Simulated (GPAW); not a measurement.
Planning a run of GPAW 26.7.0 on BP (F-43m). The input:

```python
import json
import numpy as np
from gpaw.mpi import world
from gpaw.response.g0w0 import G0W0

gw = G0W0('full.gpw',
    filename='gw',
    kpts=[0, 12],
    bands=(2, 6),
    ecut=175,
    nbands=122,
    integrate_gamma='WS',
    ppa=True)
gw.calculate()
res = {mode: {k: v for k, v in r.items() if k != 'sigma_eskwn'}
       for mode, r in gw.all_results.items()}

if world.rank == 0:
    with open('result.json', 'w') as f:
        json.dump(res, f, default=lambda x: x.tolist())
```

```sh
mpirun -n 8 gpaw python run.py
```

The stored states that it reads are on a 6×6×6 mesh. Symmetry: F-43m, No. 216, cubic system. The conventional cell has a = 4.538 Å, b = 4.538 Å, c = 4.538 Å, α = 90.00°, β = 90.00°, γ = 90.00°. Nearest to B lie 4 P at 1.97 Å. P has 4 B at 1.97 Å nearest. Farther neighbours are not listed.

Estimate wall time and host memory on 8 MPI ranks of Arm Neoverse V2, shared host.

It took 28 s; on shared hardware allow 14 s to 56 s. Peak host memory was 2.1 GiB.

The screening grows as filled bands × empty bands × pairs of k points, times the square of the screening basis for the matrix.

[Paths, hosts, dates, memory and timing lines, banners, echoed tables and standing remarks are left out of the program output.]

[Logs are printed without paths, hosts, clocks, repeated set-up lines and the standing remarks that a program may print on its own settings, such as how far it seeks lower states.]

[Runs of the session that timed out or met a known fault of the program may be left out.]

[Hosts, paths, dates, database ids (printed as entryN), source tags and the programs' standing remarks are cut or masked in the printed files.]
